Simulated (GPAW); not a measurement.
**LiPd (P-6m2): the Li K absorption edge**

Aim: the near-edge shape at the Li K edge of LiPd (P-6m2), and what the core hole does to it.

Calculated with GPAW 26.7.0; X-ray absorption from dipole matrix elements to empty bands, plane-wave PAW LDA.

## (1) The starting structure

Symmetry: P-6m2, No. 187, hexagonal system. The conventional cell has a = 2.767 Å, b = 2.767 Å, c = 4.131 Å, α = 90.00°, β = 90.00°, γ = 120.00°. Nearest to Pd lie 6 Li at 2.61 Å and 6 Pd at 2.77 Å. Nearest to Li lie 6 Pd at 2.61 Å and 6 Li at 2.77 Å. Farther neighbours are not listed.

Structure file:

```xyz
2
Lattice="2.7673 0.0000 0.0000 -1.3837 2.3966 0.0000 0.0000 0.0000 4.1306" Properties=species:S:1:pos:R:3 pbc="T T T"
Pd    0.0000    1.5977    2.0653
Li    0.0000    0.0000    0.0000
```

## (2) Ground state of the crystal

A plain self-consistent run shows whether there is a gap, which decides the set-up of the core-hole run.

Input file scf.py:

```python
import numpy as np
from ase import Atoms
from ase.parallel import parprint, paropen
from gpaw import GPAW, PW, FermiDirac, Mixer, MixerDif, setup_paths
from gpaw.test import gen
setup_paths.insert(0, '.')
gen('Li', name='nch1s', xcname='LDA', corehole=(1, 0, 0), write_xml=True)
from gpaw.mpi import world
world.barrier()

atoms = Atoms('PdLi',
    cell=[[2.7673, 0, 0],
     [-1.38365, 2.3965521, 0],
     [0, 0, 4.1306]],
    scaled_positions=[[0.33333333, 0.66666667, 0.5],
     [0, 0, 0]],
    pbc=True)
atoms.calc = calc = GPAW(legacy_gpaw=True, mode=PW(500, force_complex_dtype=True), xc='LDA', setups={1: 'nch1s'},
    kpts={'size': (10, 10, 6), 'gamma': True}, occupations=FermiDirac(0.05),
    charge=0, mixer=Mixer(0.1, 5, 50), maxiter=150,
    convergence={'density': 0.0001, 'eigenstates': 1e-6}, txt='scf.txt')
energy = atoms.get_potential_energy() + calc.get_reference_energy()
ef = calc.get_fermi_level()
out = dict(energy=energy, fermi=ef, forces=atoms.get_forces().tolist())
parprint(f'all-electron energy {energy:.4f} eV, Fermi level {ef:.4f} eV')
ev = np.array([[calc.get_eigenvalues(k, s) for k in range(len(calc.get_ibz_k_points()))] for s in range(calc.get_number_of_spins())])
out['homo'], out['lumo'], out['counts'] = ev[ev < ef].max(), ev[ev > ef].min(), sorted(set((ev < ef).sum((0, 2)).tolist()))
out['filled'] = (ev[:, 0] < ef).sum(1).tolist()
import json
with paropen('out.json', 'w') as f:
    json.dump(out, f)
```

Launch:

```
$ OMP_NUM_THREADS=1 mpirun -n 4 gpaw python scf.py
```

Numbers of over 12 decimals in the logs are rounded to 6 here.

The log of the run:

```text
Input parameters:
  convergence: {density: 0.0001,
                eigenstates: 1e-06}
  kpts: {gamma: True,
         size: (10, 10, 6)}
  maxiter: 150
  mixer: {backend: pulay,
          beta: 0.1,
          method: separate,
          nmaxold: 5,
          weight: 50}
  mode: {ecut: 500.0,
         force_complex_dtype: True,
         name: pw}
  occupations: {fixmagmom: False,
                name: fermi-dirac,
                width: 0.05}
  setups: {1: nch1s}

Initialize ...

[... PAW data sets ...]

Reference energy: -137297.686902  # eV

Spin-paired calculation

[... convergence settings ...]
Symmetries present (total): 12
  [... symmetry matrices ...]

600 k-points: 10 x 10 x 6 Monkhorst-Pack grid + [1/20,1/20,1/12]
56 k-points in the irreducible part of the Brillouin zone
       k-points in crystal coordinates                weights
   0:     0.00000000    0.00000000    0.00000000          1/600
   1:     0.00000000    0.00000000    0.16666667          2/600
   2:     0.00000000    0.00000000    0.33333333          2/600
   3:     0.00000000    0.00000000    0.50000000          1/600
   4:     0.10000000    0.00000000    0.00000000          6/600
   5:     0.10000000    0.00000000    0.16666667         12/600
   6:     0.10000000    0.00000000    0.33333333         12/600
   7:     0.10000000    0.00000000    0.50000000          6/600
   8:     0.20000000   -0.10000000    0.00000000          6/600
   9:     0.20000000   -0.10000000    0.16666667         12/600
          ...
  55:     0.50000000    0.50000000    0.50000000          3/600

Wave functions: Plane wave expansion
  Cutoff energy: 500.000 eV
  Number of coefficients (min, max): 675, 717
  Pulay-stress correction: 0.000000 eV/Ang^3 (de/decut=0.000000)
  Using FFTW library
  Wavefunction extrapolation:
    Improved wavefunction reuse through dual PAW basis

Occupation numbers: Fermi-Dirac:
  width: 0.0500  # eV

Eigensolver
   Davidson(niter=2)

Densities:
  Coarse grid: 15*15*24 grid
  Fine grid: 30*30*48 grid
  Total Charge: 0.000000

Density mixing:
  Method: separate
  Backend: pulay
  Linear mixing parameter: 0.1
  old densities: 5
  Width of damping distribution: 1.1
  Damping of long wavelength oscillations: 50

[... Hamiltonian set-up ...]
Number of atoms: 2
Number of atomic orbitals: 16
Number of bands in calculation: 15
Number of valence electrons: 17
Bands to converge: occupied

... initialized

Initializing position-dependent things.

Density initialized from atomic densities
Creating initial wave functions:
  15 bands from LCAO basis set

        Pd

       Li

Atomic positions and initial magnetic moments

Positions:
   0 Pd    -0.000000    1.597701    2.065300    ( 0.0000,  0.0000,  0.0000)
   1 Li     0.000000    0.000000    0.000000    ( 0.0000,  0.0000,  0.0000)

Unit cell:
           periodic     x           y           z      points  spacing
  1. axis:    yes    2.767300    0.000000    0.000000    15     0.1598
  2. axis:    yes   -1.383650    2.396552    0.000000    15     0.1598
  3. axis:    yes    0.000000    0.000000    4.130600    24     0.1721

  Lengths:   2.767300   2.767300   4.130600
  Angles:   90.000000  90.000000 120.000000

Effective grid spacing dv^(1/3) = 0.1718

iter:   1   -11.725599
iter:   2    -9.005704   -1.08  -0.90
iter:   3    -8.158311   -0.86  -1.16
iter:   4    -8.128974   -3.05  -1.69
iter:   5    -8.091476   -2.52  -1.72
iter:   6    -8.086863   -2.84  -2.28
iter:   7    -8.086514c  -3.88  -2.57
iter:   8    -8.086221c  -3.66  -2.59
iter:   9    -8.084538c  -3.79  -2.47
iter:  10    -8.084528c  -4.82  -3.13
iter:  11    -8.084694c  -4.53  -3.17
iter:  12    -8.084532c  -5.25  -3.17
iter:  13    -8.084526c  -5.90  -3.32
iter:  14    -8.084547c  -5.78  -3.39
iter:  15    -8.084548c  -5.99  -3.49
iter:  16    -8.084546c  -6.28c -3.61
iter:  17    -8.084539c  -6.78c -3.65
iter:  18    -8.084536c  -6.73c -3.73
iter:  19    -8.084541c  -6.97c -3.90
iter:  20    -8.084541c  -7.81c -4.42c

Converged after 20 iterations.

Dipole moment: (-2.725409, 1.573515, 0.000000) |e|*Ang

Energy contributions relative to reference atoms: (reference = -137297.686902)

Kinetic:         -2.636765
Potential:       -1.350832
External:        +0.000000
XC:              -3.899448
Entropy (-ST):   -0.009670
Local:           -0.192660
SIC:             +0.000000
--------------------------
Free energy:     -8.089376
Extrapolated:    -8.084541

Showing only first 2 kpts
 Kpt  Band  Eigenvalues  Occupancy
  0     6      2.91909    2.00000
  0     7      4.46890    2.00000
  0     8      4.46890    2.00000
  0     9      6.75149    0.00000

  1     6      2.92268    2.00000
  1     7      4.45533    2.00000
  1     8      4.45533    2.00000
  1     9      6.00746    0.00019

Fermi level: 5.54520

No gap
No difference between direct/indirect transitions

Forces in eV/Ang:
  0 Pd    0.00000    0.00000    0.00000
  1 Li    0.00000   -0.00000    0.00000
Scalar-relativistic atomic LDA calculation for Li (Lithium, Z=3)
Core hole in 1s state (1s occupation: 2.0)
300 radial gridpoints.
|------------------------------------------------|
|------------------------------------------------|
[... the atom generator's iteration count ...]

Energy contributions:
-------------------------
Kinetic:       +7.239206
XC:            -1.652020
Potential:    -12.922674
-------------------------
Total:         -7.335488

state      eigenvalue         ekin         rmax
-----------------------------------------------
1s^2.0 :    -1.878344     3.502985        0.365
2s^1.0 :    -0.105610     0.233235        3.124
2p^0.0 :    -0.041382     0.137004        3.898
-----------------------------------------------
(units: Bohr and Hartree)

Generating PAW setup
Kinetic energy of the core from tauc = 7.006868
Cutoffs:
rc(s)=2.000
rc(p)=2.000
rc(d)=2.000
rc(vbar)=1.800
rc(comp)=2.000
rc(nct)=2.000

Kinetic energy of the core states: 7.005971
Charge: 0.0
Core electrons: 2.0
Valence electrons: 1.0
Pseudo-core charge: 0.168869
Shape function alpha=2.500
Pseudo-electron charge 1.164086
state    eigenvalue         norm
--------------------------------
2s(1) :    -0.105610     0.995217
*s    :     0.894390
2p(0) :    -0.041382     0.995581
*p    :     0.958618
*d    :     0.000000
--------------------------------

Diagonalizing with gridspacing h=0.050

state   all-electron     PAW
-------------------------------
2s:      -0.105610    -0.105589
2p:      -0.041382    -0.041286
*d:                    0.026692
*f:                    0.061621
-------------------------------
all-electron energy -137305.7714 eV, Fermi level 5.5452 eV
```

Run time: 13 s. Hardware: 4 MPI ranks of Intel Xeon Platinum 8488C (Sapphire Rapids), shared host; peak memory 0.17 GiB; 48 s of CPU time.

The mesh shows no gap, so the system is treated as a metal and the core electron is put at the Fermi level (neutral cell).

## (3) Spectrum without a core hole, Li atom 2

This cheap baseline ignores the attraction of the hole: it shows the absorber's empty states as they are in the ground state. The data set with a hole of occupation 0 only carries the core orbital.

The absorber has 6 Pd at 2.61 Å and 6 Li at 2.77 Å (anticuboctahedral, as in hcp, site symmetry -6m2).

Input file xas.py:

```python
import numpy as np
from ase import Atoms
from ase.parallel import parprint, paropen
from gpaw import GPAW, PW, FermiDirac, Mixer, MixerDif, setup_paths
from gpaw.test import gen
setup_paths.insert(0, '.')
gen('Li', name='nch1s', xcname='LDA', corehole=(1, 0, 0), write_xml=True)
from gpaw.mpi import world
world.barrier()

atoms = Atoms('PdLi',
    cell=[[2.7673, 0, 0],
     [-1.38365, 2.3965521, 0],
     [0, 0, 4.1306]],
    scaled_positions=[[0.33333333, 0.66666667, 0.5],
     [0, 0, 0]],
    pbc=True)
atoms.calc = calc = GPAW(legacy_gpaw=True, mode=PW(500, force_complex_dtype=True), xc='LDA', setups={1: 'nch1s'},
    kpts={'size': (14, 14, 8), 'gamma': True}, occupations=FermiDirac(0.1),
    charge=0, mixer=Mixer(0.1, 5, 50), maxiter=150,
    convergence={'density': 0.0001, 'eigenstates': 1e-6}, txt='scf.txt')
energy = atoms.get_potential_energy() + calc.get_reference_energy()
ef = calc.get_fermi_level()
out = dict(energy=energy, fermi=ef, forces=atoms.get_forces().tolist())
parprint(f'all-electron energy {energy:.4f} eV, Fermi level {ef:.4f} eV')
ev = np.array([[calc.get_eigenvalues(k, s) for k in range(len(calc.get_ibz_k_points()))] for s in range(calc.get_number_of_spins())])
out['homo'], out['lumo'], out['counts'] = ev[ev < ef].max(), ev[ev > ef].min(), sorted(set((ev < ef).sum((0, 2)).tolist()))
out['filled'] = (ev[:, 0] < ef).sum(1).tolist()

from ase.units import Ha
from gpaw.xas import dipole_matrix_elements
nb = int(calc.get_number_of_electrons() / 2) + 25
top = nb
nscf = calc.fixed_density(kpts={'size': (9, 9, 6), 'gamma': True},
    convergence={'eigenstates': 1.0}, txt='nscf.txt')
nscf.diagonalize_full_hamiltonian(nbands=nb)
cell = atoms.cell.array
ops = [cell.T @ U.T @ np.linalg.inv(cell.T) for U in nscf.wfs.kd.symmetry.op_scc]
E = np.arange(-25, 34, 0.1)
fwhm = np.interp(E, [4, 25], [0.9, 3.5])
Y, X, zero, highest = 0, 0, 1e9, 1e9
for spin in range(nscf.get_number_of_spins()):
    wfs = nscf.wfs
    mine = wfs.bd.get_slice()  # this rank's bands
    A = dipole_matrix_elements(wfs.setups[1])
    eps = np.zeros((wfs.kd.nibzkpts, nb))
    d = np.zeros((3, A.shape[1], wfs.kd.nibzkpts, nb), complex)
    for kpt in wfs.kpt_u:
        if kpt.s == spin and 1 in kpt.P_ani:
            eps[kpt.k, mine] = kpt.eps_n * Ha
            d[:, :, kpt.k, mine] = (kpt.weight * wfs.nspins / 2) ** 0.5 * np.inner(A, kpt.P_ani[1])
    world.sum(eps)
    world.sum(d)
    T = np.einsum('amkn,bmkn->abkn', d, d.conj()).real
    T = sum(np.einsum('ai,ijkn,bj->abkn', R, T, R) for R in ops) / len(ops)
    empty = eps > ef
    zero, highest = min(zero, eps[empty].min()), min(highest, eps[:, top - 1].min())
    lines = [(eps, T, empty)] if spin == 0 else lines + [(eps, T, empty)]
for eps, T, empty in lines:
    f = np.einsum('aakn->akn', T).reshape(3, -1)
    x = eps.ravel() - zero
    w = np.interp(x, E, fwhm) / 2.35482
    g = np.exp(-0.5 * ((E[:, None] - x) / w) ** 2) / (w * (2 * np.pi) ** 0.5)
    Y = Y + (f * empty.ravel()) @ g.T
    X = X + (f * ~empty.ravel()) @ g.T
out.update(E=E.round(2).tolist(), xas=Y.tolist(), xes=X.tolist(), zero=zero, valid=highest - zero, nk=len(eps), nb=nb)
for i in range(0, len(E), 10):
    parprint(f'{E[i]:7.2f}', *(f'{v:10.3e}' for v in Y[:, i]))
import json
with paropen('out.json', 'w') as f:
    json.dump(out, f)
```

Launch:

```
$ OMP_NUM_THREADS=1 mpirun -n 4 gpaw python xas.py
```

The log of the run:

```text
Input parameters:
  convergence: {density: 0.0001,
                eigenstates: 1e-06}
  kpts: {gamma: True,
         size: (14, 14, 8)}
  maxiter: 150
  mixer: {backend: pulay,
          beta: 0.1,
          method: separate,
          nmaxold: 5,
          weight: 50}
  mode: {ecut: 500.0,
         force_complex_dtype: True,
         name: pw}
  occupations: {fixmagmom: False,
                name: fermi-dirac,
[...]
*p    :     0.958618
*d    :     0.000000
--------------------------------

Diagonalizing with gridspacing h=0.050

state   all-electron     PAW
-------------------------------
2s:      -0.105610    -0.105589
2p:      -0.041382    -0.041286
*d:                    0.026692
*f:                    0.061621
-------------------------------
all-electron energy -137305.8040 eV, Fermi level 5.5661 eV
[...]
32.00  2.098e-03  2.098e-03  2.790e-03
  33.00  2.254e-03  2.254e-03  2.608e-03
[key lines of the parts left out:]
Converged after 12 iterations.
Dipole moment: (-2.723493, 1.572410, 0.000000) |e|*Ang
Free energy:     -8.125209
Fermi level: 5.56612
```

Wall time 23 s (4 MPI ranks); peak memory 0.23 GiB.

The Li K spectrum, Li atom 2, no core hole (energy from the lowest empty level; intensity scaled to a mean of 1 over the first 20 eV; polarised curves are means over the symmetry-equivalent atoms):

```csv
E (eV),isotropic,ε ⊥ c,ε ∥ c
-2.0,0.00,0.00,0.00
-1.5,0.00,0.00,0.00
-1.0,0.00,0.00,0.00
-0.5,0.02,0.02,0.01
0.0,0.13,0.15,0.09
0.5,0.41,0.44,0.33
1.0,0.57,0.59,0.54
1.5,0.73,0.82,0.54
2.0,0.92,1.09,0.57
2.5,0.88,0.99,0.65
3.0,0.55,0.55,0.55
3.5,0.65,0.60,0.77
4.0,0.72,0.72,0.72
4.5,0.57,0.64,0.42
5.0,0.34,0.33,0.35
5.5,0.29,0.27,0.33
6.0,0.48,0.53,0.39
6.5,0.76,0.85,0.58
7.0,0.90,0.97,0.75
7.5,0.87,0.94,0.74
8.0,0.84,0.92,0.69
8.5,0.89,0.95,0.76
9.0,0.92,0.96,0.83
9.5,0.89,0.94,0.79
10.0,0.89,0.93,0.81
10.5,1.04,1.05,1.02
11.0,1.35,1.35,1.35
11.5,1.67,1.70,1.61
12.0,1.85,1.89,1.76
12.5,1.86,1.88,1.81
13.0,1.76,1.73,1.80
13.5,1.62,1.56,1.75
14.0,1.51,1.43,1.66
14.5,1.42,1.34,1.58
15.0,1.36,1.27,1.54
15.5,1.30,1.17,1.56
16.0,1.24,1.06,1.59
16.5,1.17,0.98,1.56
17.0,1.10,0.94,1.43
17.5,1.05,0.96,1.23
18.0,1.01,1.00,1.03
18.5,1.00,1.05,0.88
19.0,0.99,1.09,0.79
19.5,0.99,1.10,0.76
20.0,0.97,1.08,0.75
20.5,0.94,1.04,0.75
21.0,0.91,1.00,0.73
21.5,0.86,0.94,0.69
22.0,0.81,0.89,0.65
22.5,0.75,0.83,0.60
23.0,0.69,0.76,0.55
23.5,0.64,0.70,0.52
24.0,0.60,0.65,0.49
24.5,0.56,0.61,0.47
25.0,0.54,0.58,0.46
25.5,0.53,0.56,0.48
26.0,0.53,0.55,0.50
26.5,0.53,0.53,0.54
27.0,0.54,0.52,0.57
27.5,0.54,0.51,0.60
28.0,0.53,0.49,0.61
28.5,0.53,0.48,0.62
29.0,0.52,0.48,0.62
29.5,0.52,0.47,0.62
30.0,0.53,0.48,0.64
30.5,0.55,0.49,0.67
31.0,0.58,0.51,0.70
31.5,0.60,0.54,0.74
32.0,0.62,0.56,0.75
```

Main maxima below 24 eV (height): 2.2 eV (0.96), 3.9 eV (0.73), 7.1 eV (0.90) and 12.3 eV (1.87). A K edge sees empty p states on the absorber.

The same matrix elements for filled bands give the Li K emission of Li atom 2 (ground-state approximation; energy from the lowest empty level, largest value 1):

```csv
E (eV),emission
-24.00,0.00
-23.25,0.00
-22.50,0.00
-21.75,0.00
-21.00,0.00
-20.25,0.00
-19.50,0.00
-18.75,0.00
-18.00,0.00
-17.25,0.00
-16.50,0.00
-15.75,0.00
-15.00,0.00
-14.25,0.00
-13.50,0.00
-12.75,0.00
-12.00,0.00
-11.25,0.00
-10.50,0.00
-9.75,0.00
-9.00,0.00
-8.25,0.00
-7.50,0.00
-6.75,0.00
-6.00,0.02
-5.25,0.10
-4.50,0.30
-3.75,0.71
-3.00,0.96
-2.25,0.84
-1.50,0.39
-0.75,0.14
0.00,0.06
0.75,0.00
1.50,0.00
2.25,0.00
3.00,0.00
```

Emission maxima: -2.8 eV (1.00).

## (4) Reference energy of the supercell

The photon energy needs a difference of total energies, so the cell and mesh of the coming hole run are first run without a hole.

Edit scf.py of step 2 so:

```diff
@@ -10,11 +10,25 @@
 
-atoms = Atoms('PdLi',
-    cell=[[2.7673, 0, 0],
-     [-1.38365, 2.3965521, 0],
-     [0, 0, 4.1306]],
-    scaled_positions=[[0.33333333, 0.66666667, 0.5],
-     [0, 0, 0]],
+atoms = Atoms('Pd8Li8',
+    cell=[[0, -4.7931042, -4.1306],
+     [0, 4.7931042, -4.1306],
+     [5.5346, 0, 4.1306]],
+    scaled_positions=[[0.58333333, 0.91666667, 0],
+     [0.08333333, 0.41666667, 0],
+     [0.83333333, 0.16666667, 0.5],
+     [0.45833333, 0.29166667, 0.25],
+     [0.20833333, 0.04166667, 0.75],
+     [0.33333333, 0.66666667, 0.5],
+     [0.95833333, 0.79166667, 0.25],
+     [0.70833333, 0.54166667, 0.75],
+     [0, 0, 0],
+     [0.5, 0.5, 0],
+     [0.25, 0.25, 0.5],
+     [0.875, 0.375, 0.25],
+     [0.625, 0.125, 0.75],
+     [0.75, 0.75, 0.5],
+     [0.375, 0.875, 0.25],
+     [0.125, 0.625, 0.75]],
     pbc=True)
-atoms.calc = calc = GPAW(legacy_gpaw=True, mode=PW(500, force_complex_dtype=True), xc='LDA', setups={1: 'nch1s'},
-    kpts={'size': (10, 10, 6), 'gamma': True}, occupations=FermiDirac(0.05),
+atoms.calc = calc = GPAW(legacy_gpaw=True, mode=PW(500, force_complex_dtype=True), xc='LDA', setups={8: 'nch1s'},
+    kpts={'size': (4, 4, 4), 'gamma': True}, occupations=FermiDirac(0.1),
     charge=0, mixer=Mixer(0.1, 5, 50), maxiter=150,
```

Launch:

```
$ OMP_NUM_THREADS=1 mpirun -n 4 gpaw python scf.py
```

The log of the run:

```text
Input parameters:
  convergence: {density: 0.0001,
                eigenstates: 1e-06}
  kpts: {gamma: True,
         size: (4, 4, 4)}
  maxiter: 150
  mixer: {backend: pulay,
          beta: 0.1,
          method: separate,
          nmaxold: 5,
          weight: 50}
  mode: {ecut: 500.0,
         force_complex_dtype: True,
         name: pw}
  occupations: {fixmagmom: False,
                name: fermi-dirac,
[...]
<dir> UserWarning: Initial realspace grid (35,35,36) inconsistent with symmetries.
  warnings.warn(
<dir> UserWarning: Using symmetrized grid: (36,36,36).

  warnings.warn('Using symmetrized grid: ({},{},{}).\n'.format(*N_c))
<dir> UserWarning: Initial realspace grid (35,35,36) inconsistent with symmetries.
  warnings.warn(
<dir> UserWarning: Using symmetrized grid: (36,36,36).

  warnings.warn('Using symmetrized grid: ({},{},{}).\n'.format(*N_c))
all-electron energy -1098446.2327 eV, Fermi level 5.5938 eV
[key lines of the parts left out:]
Converged after 20 iterations.
Dipole moment: (0.000000, -0.683187, 0.000000) |e|*Ang
Free energy:    -64.803708
Fermi level: 5.59381
```

It took 1.8 min on 4 MPI ranks; peak memory 0.36 GiB; 7.3 min of CPU time.

Reference energy: -1098446.233 eV with the cores included.

(Part 1 of 3 ends here.)

[Banner, clock and machine lines of the logs are left out without a mark of their own.]

[Logs are printed without paths, hosts, clocks, repeated set-up lines and the standing remarks that a program may print on its own settings, such as how far it seeks lower states.]

[Hosts, paths, dates, database ids (printed as entryN), source tags and the programs' standing remarks are cut or masked in the printed files.]

[Lists of maxima count a maximum above −3 eV only where it reaches 4 % of the highest in the window and stands out from its surroundings by 2 % of it (1.5 % where it reaches 55 %); shoulders and weaker maxima are passed over, and of the rest the first, up to two pre-edge ones and the few strongest are named.]
